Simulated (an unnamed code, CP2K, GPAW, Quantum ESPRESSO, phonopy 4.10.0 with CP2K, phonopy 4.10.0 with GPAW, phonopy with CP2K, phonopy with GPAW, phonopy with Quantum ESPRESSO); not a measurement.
# NaCl (Fm-3m): zone-centre modes from displaced atoms, part 2 of 2

Wanted: relaxed cell and Γ modes of NaCl (Fm-3m), from more than one program.

Quantum ESPRESSO 7.5; DFT PBEsol, plane waves, GBRV ultrasoft pseudopotentials (first level; the others are named where they enter).

So far, highest optical zone-centre mode (no LO-TO term) (cm⁻¹): step 5 (force constants by phonopy, Quantum ESPRESSO PBEsol (own …) 167.

The database entry behind the starting cell differs from later determinations by our own check (an axis about 0.4 % short against later determinations), so it need not match the best structure at ambient conditions.

## Step 7: Force constants by phonopy, GPAW LDA dzp

Level of this step: DFT LDA, scalar-relativistic, numerical atomic orbitals (dzp), GPAW PAW setups (phonopy 4.10.0 with GPAW).

Contents of phonons.py:

```python
import numpy as np
import phonopy

ph = phonopy.load('phonopy_disp.yaml', produce_fc=False, is_nac=False)
f = np.load('forces.npy')
ph.forces = f - f.mean(axis=1, keepdims=True)
ph.produce_force_constants()
ph.symmetrize_force_constants()
ph.run_qpoints([[0, 0, 0]])
print('THz', np.round(ph.qpoints.frequencies[0], 3))
ph.set_irreps([0, 0, 0], degeneracy_tolerance=0.05)
ph.show_irreps()
```

Launch:

```bash
$ python phonons.py
```

The program printed:

```text
THz [0.    0.    0.    5.705 5.705 5.705]

-------------------------------
  Irreducible representations
-------------------------------
q-point: [0. 0. 0.]
Point group: m-3m
Point group at q-point: m-3m

Original rotation matrices:

     1         2         3         4         5         6
 --------  --------  --------  --------  --------  --------
  1  0  0  -1  0  0   1  1  1  -1 -1 -1   0  1  0   0 -1  0
  0  1  0   0 -1  0   0  0 -1   0  0  1   1  0  0  -1  0  0
  0  0  1   0  0 -1  -1  0  0   1  0  0  -1 -1 -1   1  1  1

     7         8         9        10        11        12
 --------  --------  --------  --------  --------  --------
  0  0 -1   0  0  1   0  0  1   0  0 -1  -1  0  0   1  0  0
  1  1  1  -1 -1 -1  -1 -1 -1   1  1  1   0 -1  0   0  1  0
  0 -1  0   0  1  0   1  0  0  -1  0  0   1  1  1  -1 -1 -1

    13        14        15        16        17        18
 --------  --------  --------  --------  --------  --------
 -1 -1 -1   1  1  1   0 -1  0   0  1  0   0  0  1   0  0 -1
  0  0  1   0  0 -1  -1  0  0   1  0  0   0  1  0   0 -1  0
  0  1  0   0 -1  0   0  0 -1   0  0  1  -1 -1 -1   1  1  1

    19        20        21        22        23        24
 --------  --------  --------  --------  --------  --------
 -1  0  0   1  0  0  -1 -1 -1   1  1  1   0 -1  0   0  1  0
  0  0 -1   0  0  1   1  0  0  -1  0  0   1  1  1  -1 -1 -1
  0 -1  0   0  1  0   0  0  1   0  0 -1  -1  0  0   1  0  0

    25        26        27        28        29        30
 --------  --------  --------  --------  --------  --------
  1  0  0  -1  0  0   1  1  1  -1 -1 -1   0  1  0   0 -1  0
 -1 -1 -1   1  1  1   0 -1  0   0  1  0   0  0  1   0  0 -1
  0  1  0   0 -1  0   0  0 -1   0  0  1   1  0  0  -1  0  0

    31        32        33        34        35        36
 --------  --------  --------  --------  --------  --------
  0  0 -1   0  0  1  -1 -1 -1   1  1  1   0 -1  0   0  1  0
[...]
37        38        39        40        41        42
 --------  --------  --------  --------  --------  --------
[...]
43        44        45        46        47        48
 --------  --------  --------  --------  --------  --------
[...]
Transformation matrix:

-0.500  0.000 -0.500
 0.000  0.500  0.500
 0.500  0.500  0.000

Rotation matrices after transformation matrix:

     E         i        C4        S4       C4^2       sgh
 --------  --------  --------  --------  --------  --------
[...]
C4        S4       C4^2       sgh       C2        sgd
 --------  --------  --------  --------  --------  --------
[...]
C4^2       sgh       C2        sgd       C3        S6
 --------  --------  --------  --------  --------  --------
[...]
C2        sgd       C3        S6        C4        S4
 --------  --------  --------  --------  --------  --------
[...]
C3        S6        C2        sgd       C3        S6
 --------  --------  --------  --------  --------  --------
[...]
C4        S4        C3        S6        C4        S4
 --------  --------  --------  --------  --------  --------
[...]
0  1  0   0 -1  0   0  0  1   0  0 -1   0  0  1   0  0 -1
  1  0  0  -1  0  0   1  0  0  -1  0  0   0 -1  0   0  1  0

    C3        S6        C2        sgd       C3        S6
 --------  --------  --------  --------  --------  --------
  0 -1  0   0  1  0  -1  0  0   1  0  0   0 -1  0   0  1  0
  0  0  1   0  0 -1   0  0  1   0  0 -1   0  0 -1   0  0  1
 -1  0  0   1  0  0   0  1  0   0 -1  0   1  0  0  -1  0  0

    C2        sgd       C3        S6        C4        S4
 --------  --------  --------  --------  --------  --------
 -1  0  0   1  0  0   0  1  0   0 -1  0   1  0  0  -1  0  0
  0  0 -1   0  0  1   0  0 -1   0  0  1   0  0 -1   0  0  1
  0 -1  0   0  1  0  -1  0  0   1  0  0   0  1  0   0 -1  0

Character table:

  1 (  -0.000): T1u
    ( 3,   0.0) ( 3, 180.0) ( 1,   0.0) ( 1, 180.0) ( 1, 180.0) ( 1,   0.0)
    ( 1,   0.0) ( 1, 180.0) ( 1, 180.0) ( 1,   0.0) ( 1, 180.0) ( 1,   0.0)
    ( 1, 180.0) ( 1,   0.0) ( 1, 180.0) ( 1,   0.0) ( 0,   0.0) ( 0,   0.0)
    ( 1, 180.0) ( 1,   0.0) ( 0,   0.0) ( 0,   0.0) ( 1,   0.0) ( 1, 180.0)
    ( 0,   0.0) ( 0,   0.0) ( 1, 180.0) ( 1,   0.0) ( 0,   0.0) ( 0,   0.0)
    ( 1,   0.0) ( 1, 180.0) ( 0,   0.0) ( 0,   0.0) ( 1,   0.0) ( 1, 180.0)
    ( 0,   0.0) ( 0,   0.0) ( 1, 180.0) ( 1,   0.0) ( 0,   0.0) ( 0,   0.0)
    ( 1, 180.0) ( 1,   0.0) ( 0,   0.0) ( 0,   0.0) ( 1,   0.0) ( 1, 180.0)

  4 (   5.705): T1u
    ( 3,   0.0) ( 3, 180.0) ( 1,   0.0) ( 1, 180.0) ( 1, 180.0) ( 1,   0.0)
    ( 1,   0.0) ( 1, 180.0) ( 1, 180.0) ( 1,   0.0) ( 1, 180.0) ( 1,   0.0)
    ( 1, 180.0) ( 1,   0.0) ( 1, 180.0) ( 1,   0.0) ( 0,   0.0) ( 0,   0.0)
    ( 1, 180.0) ( 1,   0.0) ( 0,   0.0) ( 0,   0.0) ( 1,   0.0) ( 1, 180.0)
    ( 0,   0.0) ( 0,   0.0) ( 1, 180.0) ( 1,   0.0) ( 0,   0.0) ( 0,   0.0)
    ( 1,   0.0) ( 1, 180.0) ( 0,   0.0) ( 0,   0.0) ( 1,   0.0) ( 1, 180.0)
    ( 0,   0.0) ( 0,   0.0) ( 1, 180.0) ( 1,   0.0) ( 0,   0.0) ( 0,   0.0)
    ( 1, 180.0) ( 1,   0.0) ( 0,   0.0) ( 0,   0.0) ( 1,   0.0) ( 1, 180.0)
```

Worked out from the results:

```yaml
highest_optical_zone_centre_mode_no_lo_to_term: 190.3 cm⁻¹
lowest_optical_zone_centre_mode: 190.3 cm⁻¹
```

No LO-TO term; unit eigenvectors of the mass-weighted matrix. Modes at Γ, with each element's share of the kinetic energy:

```tsv
mode	frequency (cm⁻¹)	symmetry	Na %	Cl %
1	0.0	T1u	39	61
2	0.0	T1u	39	61
3	0.0	T1u	39	61
4	190.3	T1u	61	39
5	190.3	T1u	61	39
6	190.3	T1u	61	39
```

The highest optical mode goes from 167 cm⁻¹ in the first level to 190 cm⁻¹ in the same cell, which was relaxed with PBEsol and not with LDA.

## Step 8: Side by side: Quantum ESPRESSO PBEsol GBRV ultrasoft 45 (own cell) and GPAW LDA dzp

Both runs label their modes, so like is set beside like.

Worked out from the results:

* root-mean-square difference: 23.44 cm⁻¹
* largest difference: 23.44 cm⁻¹

Optical modes, paired by symmetry label. Frequencies side by side, by row:

```tsv
q (reciprocal lattice)	mode	Quantum ESPRESSO PBEsol GBRV ultrasoft 45 (own cell) (cm⁻¹)	GPAW LDA dzp (cm⁻¹)
0 0 0	4	166.9	190.3
0 0 0	5	166.9	190.3
0 0 0	6	166.9	190.3
```

The largest difference on the solved modes is 23.4 cm⁻¹, 14 % of the first level's highest frequency, on a mode that goes from 167 to 190 cm⁻¹.

## Step 9: Displaced cells, CP2K GFN1-xTB

Extended tight binding keeps a minimal basis and fitted matrix elements, to save cost against DFT; its parameters were fitted to molecules.

This step: GFN1-xTB tight binding, periodic (CP2K 2026.2).

Contents of forces.py:

```python
import os
import numpy as np
from ase.io import read, write
from ase.calculators.cp2k import CP2K
from glob import glob

INP = '''&FORCE_EVAL
 &DFT
  &QS
   METHOD xTB
   EPS_DEFAULT 1E-12
   &XTB
    GFN_TYPE 1
    DO_EWALD T
    CHECK_ATOMIC_CHARGES F
   &END
  &END
  &POISSON
   &EWALD
    EWALD_TYPE SPME
    ALPHA 1.0
    GMAX 75
   &END
  &END
  &KPOINTS
   SCHEME MONKHORST-PACK 6 6 6
   GAMMA_CENTERED T
  &END
  &SCF
   EPS_SCF 1E-6
   SCF_GUESS ATOMIC
   ADDED_MOS 8
   &DIAGONALIZATION
   &END
   &MIXING
    METHOD BROYDEN_MIXING
    ALPHA 0.2
    NBUFFER 10
   &END
   &SMEAR
    METHOD FERMI_DIRAC
    ELECTRONIC_TEMPERATURE 300
   &END
  &END
 &END
&END'''

def calculator(label):
    return CP2K(command='mpirun -n 2 cp2k.psmp -s', label=label, xc=None, basis_set=None, basis_set_file=None, potential_file=None,
                pseudo_potential=None, cutoff=None, max_scf=200, poisson_solver=None, stress_tensor=False, print_level='MEDIUM', inp=INP)

forces = []
for name in sorted(glob('POSCAR-*')):
    atoms = read(name, format='vasp')
    atoms.calc = calculator(name.replace('POSCAR', 'disp'))
    forces.append(atoms.get_forces())
    print(name, 'energy', round(atoms.get_potential_energy(), 6), 'eV  largest force', round(float(abs(forces[-1]).max()), 5), 'eV/A', flush=True)
    atoms.calc.close()
np.save('forces.npy', np.array(forces))
```

Contents of POSCAR:

```
Na Cl
 1.0000000000000000
    -2.8049593000000015    0.0000000000000000    2.8049593000000019
     0.0000000000000000    2.8049593000000019    2.8049593000000015
    -2.8049593000000015    2.8049593000000019    0.0000000000000000
 Na  Cl 
   1   1
Direct
  0.0000000000000000  0.0000000000000000 -0.0000000000000000
  0.5000000000000001  0.5000000000000000  0.5000000000000000
```

Contents of displace.py:

```python
import phonopy
from phonopy.interface.calculator import read_crystal_structure, write_supercells_with_displacements

cell, info = read_crystal_structure('POSCAR', interface_mode='vasp')
ph = phonopy.Phonopy(cell, supercell_matrix=[1, 1, 1], primitive_matrix='P')
ph.generate_displacements(distance=0.03)
write_supercells_with_displacements('vasp', ph.supercell, ph.supercells_with_displacements)
ph.save('phonopy_disp.yaml')
print(len(ph.supercells_with_displacements), 'displaced supercells of', len(ph.supercell), 'atoms')
```

Launch:

```bash
$ python displace.py
$ python forces.py
```

The program printed:

```text
POSCAR-001 energy -128.28197 eV  largest force 0.01632 eV/A
POSCAR-002 energy -128.28197 eV  largest force 0.01632 eV/A
```

Worked out from the results:

- net force left over, by displaced cell: 0, 0 eV/Å

The largest force component is 0.016 eV/Å.

## Step 10: From forces to phonons, CP2K GFN1-xTB

phonons.py is that of step 7.

Launch:

```bash
$ python phonons.py
```

The program printed:

```text
THz [-0.     0.     0.     3.671  3.671  3.671]

-------------------------------
  Irreducible representations
-------------------------------
q-point: [0. 0. 0.]
Point group: m-3m
Point group at q-point: m-3m

Original rotation matrices:

     1         2         3         4         5         6
 --------  --------  --------  --------  --------  --------
  1  0  0  -1  0  0   1  1  1  -1 -1 -1   0  1  0   0 -1  0
  0  1  0   0 -1  0   0  0 -1   0  0  1   1  0  0  -1  0  0
  0  0  1   0  0 -1  -1  0  0   1  0  0  -1 -1 -1   1  1  1

     7         8         9        10        11        12
 --------  --------  --------  --------  --------  --------
[...]
13        14        15        16        17        18
 --------  --------  --------  --------  --------  --------
[...]
37        38        39        40        41        42
[...]
43        44        45        46        47        48
[...]
Transformation matrix:

-0.500  0.000 -0.500
 0.000  0.500  0.500
 0.500  0.500  0.000

[...]
C4        S4       C4^2       sgh       C2        sgd
[...]
C4^2       sgh       C2        sgd       C3        S6
[...]
C2        sgd       C3        S6        C4        S4
[...]
C3        S6        C2        sgd       C3        S6
[...]
C4        S4        C3        S6        C4        S4
[...]
C3        S6        C2        sgd       C3        S6
 --------  --------  --------  --------  --------  --------
[...]
C2        sgd       C3        S6        C4        S4
 --------  --------  --------  --------  --------  --------
[...]
0  0 -1   0  0  1   0  0 -1   0  0  1   0  0 -1   0  0  1
  0 -1  0   0  1  0  -1  0  0   1  0  0   0  1  0   0 -1  0

Character table:

  1 (   0.000): T1u
    ( 3,   0.0) ( 3, 180.0) ( 1,   0.0) ( 1, 180.0) ( 1, 180.0) ( 1,   0.0)
    ( 1,   0.0) ( 1, 180.0) ( 1, 180.0) ( 1,   0.0) ( 1, 180.0) ( 1,   0.0)
    ( 1, 180.0) ( 1,   0.0) ( 1, 180.0) ( 1,   0.0) ( 0,   0.0) ( 0,   0.0)
[...]
4 (   3.671): T1u
[...]
( 0,   0.0) ( 0,   0.0) ( 1, 180.0) ( 1,   0.0) ( 0,   0.0) ( 0,   0.0)
    ( 1, 180.0) ( 1,   0.0) ( 0,   0.0) ( 0,   0.0) ( 1,   0.0) ( 1, 180.0)
```

Numbers from this step:

| Quantity | Value |
| --- | --- |
| highest optical zone-centre mode (no LO-TO term) | 122.5 cm⁻¹ |
| lowest optical zone-centre mode | 122.5 cm⁻¹ |

No LO-TO term; unit eigenvectors of the mass-weighted matrix. Modes at Γ, with each element's share of the kinetic energy:

```tsv
mode	frequency (cm⁻¹)	symmetry	Na %	Cl %
1	0.0	T1u	39	61
2	0.0	T1u	39	61
3	0.0	T1u	39	61
4	122.5	T1u	61	39
5	122.5	T1u	61	39
6	122.5	T1u	61	39
```

The highest optical mode goes from 167 cm⁻¹ in the first level to 122 cm⁻¹ in the same cell, which was relaxed with PBEsol and not with GFN1-xTB.

## Step 11: Side by side: Quantum ESPRESSO PBEsol GBRV ultrasoft 45 (own cell) and CP2K GFN1-xTB

Worked out from the results:

* root-mean-square difference: 44.39 cm⁻¹
* largest difference: 44.39 cm⁻¹

Optical modes, paired by symmetry label. Frequencies side by side, by row:

```tsv
q (reciprocal lattice)	mode	Quantum ESPRESSO PBEsol GBRV ultrasoft 45 (own cell) (cm⁻¹)	CP2K GFN1-xTB (cm⁻¹)
0 0 0	4	166.9	122.5
0 0 0	5	166.9	122.5
0 0 0	6	166.9	122.5
```

The largest difference on the solved modes is 44.4 cm⁻¹, 27 % of the first level's highest frequency, on a mode that goes from 167 to 122 cm⁻¹.

## Step 12: All levels side by side

Results are set side by side.

Optical modes at the zone centre, no LO-TO term. Levels:

```tsv
level	volume (Å³/atom)	highest (cm⁻¹)	median (cm⁻¹)	lowest optical (cm⁻¹)	imaginary modes
Quantum ESPRESSO PBEsol GBRV ultrasoft 45 (own cell)	22.07	166.9	166.9	166.9	0
GPAW LDA dzp	22.07	190.3	190.3	190.3	0
CP2K GFN1-xTB	22.07	122.5	122.5	122.5	0
```

The highest mode spans 122.5 to 190.3 cm⁻¹ over the rows.

## Step 13: Results

```json
{
  "space group after relaxation": "Fm-3m",
  "highest and lowest optical mode, Quantum ESPRESSO PBEsol GBRV ultrasoft 45 (own cell)": "167 and 167 cm⁻¹",
  "highest and lowest optical mode, GPAW LDA dzp": "190 and 190 cm⁻¹",
  "highest and lowest optical mode, CP2K GFN1-xTB": "122 and 122 cm⁻¹",
  "highest optical zone-centre mode (no LO-TO term) (first level)": "166.9 cm⁻¹"
}
```

What this shows: With Quantum ESPRESSO PBEsol the optical modes of NaCl at the zone centre lie at 167 cm⁻¹, so it is stable at Γ. Without the LO-TO term the highest polar mode is the transverse one. In the first level's cell, GPAW LDA dzp misses Quantum ESPRESSO PBEsol GBRV ultrasoft 45 by 14 %, and CP2K GFN1-xTB, the farthest, misses it by 27 % of its highest frequency (root mean square). GPAW LDA dzp and CP2K GFN1-xTB stand 41 % apart by the same measure. The forces of GPAW LDA dzp break the symmetry of the cell, so those modes are unreliable. The forces of GPAW LDA dzp don't sum to zero, a ripple of the grid, which takes part in the differences above. No row of the table has an imaginary mode at the zone centre; other wavevectors were not solved. No LO-TO term was added to the displaced-cell results, so polar modes near Γ lack their splitting. Fitted and semiempirical models are trusted only near the systems that they were fitted to. These are harmonic frequencies at zero temperature: anharmonic shifts and linewidths and thermal expansion are left out. The unnamed code's run uses PAW files made for PBE under another functional.

[Host names and launcher messages were left out of these logs when they were recorded.]

[Logs are printed without paths, hosts, clocks, repeated set-up lines and the standing remarks that a program may print on its own settings, such as how far it seeks lower states.]

[Hosts, paths, dates, database ids (printed as entryN), source tags and the programs' standing remarks are cut or masked in the printed files.]
